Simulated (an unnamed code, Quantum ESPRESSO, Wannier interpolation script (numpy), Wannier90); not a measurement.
# BaHg: spin Hall conductivity from Wannier functions, part 2 of 2

Aim: the intrinsic spin Hall conductivity of BaHg and its change with filling.

Quantum ESPRESSO and Wannier90; PBEsol, plane waves, spinors with spin–orbit coupling; Wannier interpolation.

So far. Step 2 (Self-consistent run): The run, held to time reversal, converged; its Fermi energy lies at 10.07 eV on this program's zero.

### Step 7. Check of the interpolation

Level of this step: PBEsol plane-wave DFT on spinors with spin-orbit coupling, PseudoDojo norm-conserving fully relativistic potentials; Wannier interpolation (Wannier90).

Before any sum the model is held against the path.

Input file w.win:

```
(the same file with)
geninterp = true
```

The run is started by

```sh
$ OMP_NUM_THREADS=1 postw90.x w > geninterp.out
```

The program printed:

```text
[excerpt: banners, tables of k-points and intermediate centres left out]
                                    SYSTEM
                                    ------
                              Lattice Vectors (Ang)
                    a_1     4.178760   0.000000   0.000000
                    a_2     0.000000   4.178760   0.000000
                    a_3     0.000000   0.000000   4.178760
                   Unit Cell Volume:      72.96966  (Ang^3)
                        Reciprocal-Space Vectors (Ang^-1)
                    b_1     1.503600   0.000000   0.000000
                    b_2     0.000000   1.503600   0.000000
                    b_3     0.000000   0.000000   1.503600
 *----------------------------------------------------------------------------*
 |   Site       Fractional Coordinate          Cartesian Coordinate (Ang)     |
 +----------------------------------------------------------------------------+
 | ba   1   0.00000   0.00000   0.00000   |    0.00000   0.00000   0.00000    |
 | hg   1   0.50000   0.50000   0.50000   |    2.08938   2.08938   2.08938    |
 *----------------------------------------------------------------------------*
 *-------------------------------- POSTW90 -----------------------------------*
 |  Number of Wannier Functions               :                36             |
 |  Number of electrons per state             :                 1             |
 |  Scissor shift applied to conduction bands :             0.000             |
 |  Number of valence bands                   :       not defined             |
 |  Fermi energy (eV)                         :             0.000             |
 |  Output verbosity (1=low, 5=high)          :                 1             |
 |  Timing Level (1=low, 5=high)              :                 1             |
[... cut ...]
 |  Global interpolation k-points defined     :                 F             |
 *----------------------------------------------------------------------------*
 *----------------------------------------------------------------------------*
 *------------------------Generic Band Interpolation--------------------------*
 |  Compute Properties at given k-points      :                 T             |
 |  Calculate band gradients                  :                 F             |
 |  Write data into a single file             :                 T             |
 *----------------------------------------------------------------------------*
 *---------------------------------- K-MESH ----------------------------------*
 +----------------------------------------------------------------------------+
 |                    Distance to Nearest-Neighbour Shells                    |
 |                    ------------------------------------                    |
 |          Shell             Distance (Ang^-1)          Multiplicity         |
 |          -----             -----------------          ------------         |
 +----------------------------------------------------------------------------+
 | The b-vectors are chosen automatically                                     |
 | The following shells are used:                       1                     |
 +----------------------------------------------------------------------------+
 |                        Shell   # Nearest-Neighbours                        |
 |                        -----   --------------------                        |
 |                          1               6                                 |
 +----------------------------------------------------------------------------+
 | Completeness relation is fully satisfied [Eq. (B1), PRB 56, 12847 (1997)]  |
 +----------------------------------------------------------------------------+
 |                  b_k Vectors (Ang^-1) and Weights (Ang^2)                  |
 |                  ----------------------------------------                  |
 |            No.         b_k(x)      b_k(y)      b_k(z)        w_b           |
 |            ---        --------------------------------     --------        |
 +----------------------------------------------------------------------------+
 |                           b_k Directions (Ang^-1)                          |
 |                           -----------------------                          |
 |            No.           x           y           z                         |
 |            ---        --------------------------------                     |
 +----------------------------------------------------------------------------+
 Reading restart information from file w.chk :
 written on   at 21:17:55 ... done
 *---------------------------------------------------------------------------*
 |                      Generic Band Interpolation routines                  |
 *---------------------------------------------------------------------------*
 |                                All done.                                  |
 *---------------------------------------------------------------------------*
 *===========================================================================*
 *===========================================================================*
 All done: postw90 exiting
```

Wannier model against the run's bands. Electronic bands along the path, in eV, zero at the Fermi level; # counts the bands kept:

| point | #3 | #4 | #5 | #6 | #7 | #8 | #9 | #10 |
| --- | --- | --- | --- | --- | --- | --- | --- | --- |
| Γ | 0.79 | 0.79 | 0.79 | 0.79 | 2.77 | 2.77 | 4.77 | 4.77 |
| halfway | -0.18 | -0.18 | 0.85 | 0.85 | 1.98 | 1.98 | 2.49 | 2.49 |
| X | -2.06 | -2.06 | 0.92 | 0.92 | 1.31 | 1.31 | 1.70 | 1.70 |
| halfway | -1.11 | -1.11 | 0.94 | 0.94 | 1.52 | 1.52 | 2.20 | 2.20 |
| M | 0.33 | 0.33 | 0.68 | 0.68 | 1.16 | 1.16 | 3.54 | 3.54 |
| halfway | -0.28 | -0.28 | 0.73 | 0.73 | 1.68 | 1.68 | 2.35 | 2.35 |
| Γ | 0.79 | 0.79 | 0.79 | 0.79 | 2.77 | 2.77 | 4.77 | 4.77 |
| halfway | 0.09 | 0.09 | 0.57 | 0.57 | 1.03 | 1.03 | 2.54 | 2.54 |
| R | -1.63 | -1.63 | -1.08 | -1.08 | -1.08 | -1.08 | 5.45 | 5.45 |
| halfway | -0.80 | -0.80 | -0.07 | -0.07 | 2.37 | 2.37 | 2.48 | 2.48 |
| X | -2.06 | -2.06 | 0.92 | 0.92 | 1.31 | 1.31 | 1.70 | 1.70 |

The same for DFT:

| point | #3 | #4 | #5 | #6 | #7 | #8 | #9 | #10 |
| --- | --- | --- | --- | --- | --- | --- | --- | --- |
| Γ | 0.79 | 0.79 | 0.79 | 0.79 | 2.77 | 2.77 | 4.23 | 4.23 |
| X | -2.06 | -2.06 | 0.92 | 0.92 | 1.31 | 1.31 | 1.70 | 1.70 |
| M | 0.33 | 0.33 | 0.68 | 0.68 | 1.16 | 1.16 | 3.39 | 3.39 |
| Γ | 0.79 | 0.79 | 0.79 | 0.79 | 2.77 | 2.77 | 4.23 | 4.23 |
| R | -1.63 | -1.63 | -1.08 | -1.08 | -1.08 | -1.08 | 5.43 | 5.43 |
| X | -2.06 | -2.06 | 0.92 | 0.92 | 1.31 | 1.31 | 1.70 | 1.70 |

This step gave:

* miss along the path near the Fermi energy, r.m.s.: 0.0203 eV
* miss along the path near the Fermi energy, largest: 0.085 eV

### Step 8. Berry-phase sums

The spin Berry curvature peaks sharply where spin–orbit coupling splits states near the Fermi energy, so the sum is repeated on finer meshes, and a temperature smooths the occupation step.

A script takes Wannier90's subspace and gauge as they are, with no iterations of its own, and reads the exact spin matrices. Pairs of states closer than 0.02 eV are damped in the spin and orbital sums (the key broadening serves the optics alone). Meshes are rounded to multiples of the Wannier mesh, and the results are averaged over the point group, which imposes its zeros and equalities. The key l_leaves_out drops the listed p shells from the orbital operator. 

Input file berry.in:

```
seed = w
model = wannier90
reduce_mesh = true
fermi_energy = 10.06920
temperature = 300
threads = 2
electrons = 14
meshes = 24 24 24  52 52 52  76 76 76
outer_window = 1.74 33.8
frozen_window = 1.74 13.07
l_leaves_out = 2 5  # p shells of the metals
broadening = 0.05
```

The run is started by

```sh
$ python berry.py berry.in
```

The program printed:

```text
Wannier interpolation of Berry-phase quantities

 bands 74, functions 36, k-points 64 (4 4 4), neighbours 6
 states in the outer window: 66 to 72; frozen: 18 to 22
 subspace: Omega_I = 52.2367 A^2 [...]; least singular value of the projections 1.52e-02; [...]; share on the trial orbitals 0.9141
 total spread 89.2452 A^2
   n      centre (A)                     spread (A^2)
   1    0.0000    0.0000    0.0000     4.3204
   2    0.0000    0.0000    0.0000     4.3204
   3    0.0000    0.0000    0.0000     4.8409
   4    0.0000    0.0000    0.0000     4.8409
   5    0.0000    0.0000    0.0000     4.8416
   6    0.0000    0.0000    0.0000     4.8416
[...]
sums are averaged over 96 operations of the point group (48 with time reversal)
 Fermi level of the model for 14 electrons at 300 K: 9.9618 eV (-107 meV from the typed one)
 model ready after 6 s

 anomalous Hall conductivity at the Fermi level (S/cm)
   mesh            T = 0: yz          zx          xy    |  T: yz          zx          xy       seconds   points summed
   24   24   24          0.0         0.0         0.0  |         0.0         0.0         0.0      20.0     13824
   52   52   52          0.0         0.0         0.0  |         0.0         0.0         0.0       8.0      5376
   76   76   76          0.0         0.0         0.0  |         0.0         0.0         0.0      20.4     14080
 mesh 24 24 24: spin Hall z:xy x:yz y:zx      53.9      53.9      53.9; orbital    1280.0    1280.0    1280.0; Nernst   0.000   0.000   0.000
 mesh 52 52 52: spin Hall z:xy x:yz y:zx      54.0      54.0      54.0; orbital    1279.9    1279.9    1279.9; Nernst   0.000   0.000   0.000
 mesh 76 76 76: spin Hall z:xy x:yz y:zx      53.8      53.8      53.8; orbital    1280.0    1280.0    1280.0; Nernst   0.000   0.000   0.000
 largest part removed by the averaging on the shifted mesh 24 24 24 (noise of model and mesh): ahc 0, shc 3, ohc 4

 at the Fermi level, T = 300 K: states below 14.000, density of states 1.340 /eV a cell
[...]
plasma energies xx yy zz (eV):    4.382    4.382    4.382
[...]
spin Hall conductivity ((hbar/e) S/cm); rows current, columns field
   x         0.0        0.0        0.0
             0.0        0.0       53.8
             0.0      -53.8        0.0
   y         0.0        0.0      -53.8
             0.0        0.0        0.0
            53.8        0.0        0.0
   z         0.0       53.8        0.0
           -53.8        0.0        0.0
             0.0        0.0        0.0
 orbital (atom-centred) Hall conductivity ((hbar/e) S/cm); rows current, columns field
   x         0.0        0.0        0.0
             0.0        0.0     1280.0
             0.0    -1280.0        0.0
   y         0.0        0.0    -1280.0
             0.0        0.0        0.0
          1280.0        0.0        0.0
   z         0.0     1280.0        0.0
         -1280.0        0.0        0.0
             0.0        0.0        0.0
[...]
done after 54 s
```

The job ended after 55 s (2 threads; peak memory 0.36 GiB; 1.8 min of CPU time).

Counting electrons on the dense mesh moves the Fermi energy by -107 meV from the typed one; the mesh and smearing of the self-consistent run and the miss of the model all enter. All sums of the script use the moved value.

The model follows the run's bands within 1.5 eV of the Fermi energy to 20 meV r.m.s. and 85 meV at worst, inside the 50 and 400 meV that were set as limits.

On the meshes from coarse to fine the spin Hall component z:xy at 300 K reads 54, 54 and 54 (hbar/e) S/cm. The last step changes it by under 1 %, so at the Fermi energy the sum has settled for this model.

T = 300 K, mesh [76, 76, 76]. The spin Hall conductivity, z:xy = x:yz = y:zx by shift of the Fermi energy, zero at the neutral filling:

| shift of the Fermi energy (eV) | spin Hall conductivity, z:xy = x:yz = y:zx ((hbar/e) S/cm) |
| --- | --- |
| -1.50 | -3.2 |
| -1.35 | 11.7 |
| -1.20 | 35.8 |
| -1.05 | 54 |
| -0.95 | 40.6 |
| -0.80 | 0.3 |
| -0.65 | -13.5 |
| -0.50 | -12.2 |
| -0.35 | 7.4 |
| -0.20 | 31.1 |
| -0.05 | 48.6 |
| 0.00 | 53.8 |
| 0.05 | 58.7 |
| 0.20 | 72.9 |
| 0.35 | 93.8 |
| 0.50 | 142 |
| 0.65 | 212 |
| 0.80 | 254 |
| 0.95 | 122 |
| 1.05 | -29.5 |
| 1.20 | 46.6 |
| 1.35 | 96.3 |
| 1.50 | -19.8 |

### Step 9. Spin Hall conductivity by postw90

postw90 gives one component by its own formula, as a check of size and sign.

Input file w.win:

```
(the same file with)
berry = true
berry_task = shc
shc_method = qiao
berry_kmesh = 12 12 12
shc_alpha = 1
shc_beta = 2
shc_gamma = 3
kubo_adpt_smr = false
kubo_smr_fixed_en_width = 0.1
fermi_energy_min = 9.0692
fermi_energy_max = 11.0692
fermi_energy_step = 0.1
```

The run is started by

```sh
$ OMP_NUM_THREADS=1 mpirun -n 2 postw90.x w > shc.out
```

The program printed:

```text
[excerpt: banners, tables of k-points and intermediate centres left out]
                                    SYSTEM
                                    ------
                              Lattice Vectors (Ang)
                    a_1     4.178760   0.000000   0.000000
                    a_2     0.000000   4.178760   0.000000
                    a_3     0.000000   0.000000   4.178760
                   Unit Cell Volume:      72.96966  (Ang^3)
                        Reciprocal-Space Vectors (Ang^-1)
                    b_1     1.503600   0.000000   0.000000
                    b_2     0.000000   1.503600   0.000000
                    b_3     0.000000   0.000000   1.503600
 *----------------------------------------------------------------------------*
 |   Site       Fractional Coordinate          Cartesian Coordinate (Ang)     |
 +----------------------------------------------------------------------------+
 | ba   1   0.00000   0.00000   0.00000   |    0.00000   0.00000   0.00000    |
 | hg   1   0.50000   0.50000   0.50000   |    2.08938   2.08938   2.08938    |
 *----------------------------------------------------------------------------*
 *-------------------------------- POSTW90 -----------------------------------*
 |  Number of Wannier Functions               :                36             |
 |  Number of electrons per state             :                 1             |
 |  Scissor shift applied to conduction bands :             0.000             |
 |  Number of valence bands                   :       not defined             |
 |  Fermi energy     :      21 steps from    9.069 to   11.069 eV             |
 |  Output verbosity (1=low, 5=high)          :                 1             |
 |  Timing Level (1=low, 5=high)              :                 1             |
[... cut ...]
 +----------------------------------------------------------------------------+
 | Completeness relation is fully satisfied [Eq. (B1), PRB 56, 12847 (1997)]  |
 +----------------------------------------------------------------------------+
 |                  b_k Vectors (Ang^-1) and Weights (Ang^2)                  |
 |                  ----------------------------------------                  |
 |            No.         b_k(x)      b_k(y)      b_k(z)        w_b           |
 |            ---        --------------------------------     --------        |
 +----------------------------------------------------------------------------+
 |                           b_k Directions (Ang^-1)                          |
 |                           -----------------------                          |
 |            No.           x           y           z                         |
 |            ---        --------------------------------                     |
 +----------------------------------------------------------------------------+
 Reading restart information from file w.chk :
 written on   at 21:17:55 ... done
 Reading overlaps from w.mmn in get_AA_R
 Reading spin matrices from w.spn in get_SS_R : Created
 Reading spin matrices from w.spn in get_SHC_R : Created
 Reading overlaps from w.mmn in get_SHC_R
 Properties calculated in module  b e r r y
   * Spin Hall Conductivity
     Qiao's SHC (Phys.Rev.B 98.214402)
     Fermi energy scan
 Calculation started
   k-points       wall      diff
 Interpolation grid: 12 12 12
 Using fixed smearing
       fixed smearing width    0.100 eV
 Output data files related to Spin Hall conductivity:
   * w-shc-fermiscan.dat
 All done: postw90 exiting
```

T = 0 K, mesh [12, 12, 12]. Table of spin Hall conductivity, z:xy by shift of the Fermi energy, zero at the Fermi energy typed for the model:

| shift of the Fermi energy (eV) | spin Hall conductivity, z:xy ((hbar/e) S/cm) |
| --- | --- |
| -1.000 | 64.5 |
| -0.900 | -10.6 |
| -0.800 | -20.7 |
| -0.700 | -15.1 |
| -0.600 | -19.8 |
| -0.500 | 11 |
| -0.400 | 2.6 |
| -0.300 | 15.6 |
| -0.200 | 53 |
| -0.100 | 36.8 |
| 0.000 | 19.4 |
| 0.100 | 105 |
| 0.200 | 111 |
| 0.300 | 60.3 |
| 0.400 | 111 |
| 0.500 | 127 |
| 0.600 | 213 |
| 0.700 | 183 |
| 0.800 | 178 |
| 0.900 | 6 |
| 1.000 | -149 |

The scan is centred on the Fermi energy typed for the model. At zero temperature and on this coarse mesh it is a rough check: at zero shift it gives 19.4, and the dense sum at 300 K gave 53.8 for this component, at a Fermi energy moved by -107 meV. The two also damp close pairs of states differently (0.1 and 0.02 eV), which matters where spin–orbit splittings are that small.

### Step 10. A check by hand

The volume an atom is 36.48 Å³, and its cube root, d = 3.32 Å, serves as a length scale. One conductance quantum over that length gives (e²/h)/d = 3.874×10⁻⁵ S / 3.32×10⁻⁸ cm = 1167 S/cm. The computed 54 (ħ/e) × S/cm is 0.05 of that. For a sample with a resistivity of 50 μΩ cm (σ = 2×10⁴ S/cm, a value assumed for the example) the spin Hall angle, θ = (2e/ħ) σ_s/σ, would be 2 × 54/20000 = 0.54 %; authors who leave out the factor 2 quote half of that.

### Step 11. Results

```
spin Hall conductivity z:xy (spin:current,field) at 300 K : 54 (hbar/e) S/cm
Wannier functions                                         : 36, miss along the path 20 meV r.m.s. near the Fermi energy
```

In words: The spin Hall conductivity z:xy is 54 (hbar/e) S/cm, a small value. Within ±1.0 eV this spin Hall component is largest in size, about 254, with the Fermi energy shifted by 0.80 eV; away from zero shift the mesh wasn't checked. Only the intrinsic part is computed; wherever there are carriers, scattering adds side-jump and skew parts of either sign. The cell comes from a database of computed structures and need not be a phase that has been made.

[Logs and program files are shortened in this print: banners, set-up blocks, solver, clock and traceback lines can be left out without a mark of their own.]

[Logs are printed without paths, hosts, clocks, repeated set-up lines and the standing remarks that a program may print on its own settings, such as how far it seeks lower states.]

[Hosts, paths, dates, database ids (printed as entryN), source tags and the programs' standing remarks are cut or masked in the printed files.]

[Where a cell is said to come from a database of computed structures, the database is the Materials Project.]

[Lattice constants of own cells that a recipe calls measured were typed without a cited source.]

[This study's Quantum ESPRESSO runs used version 7.5.]
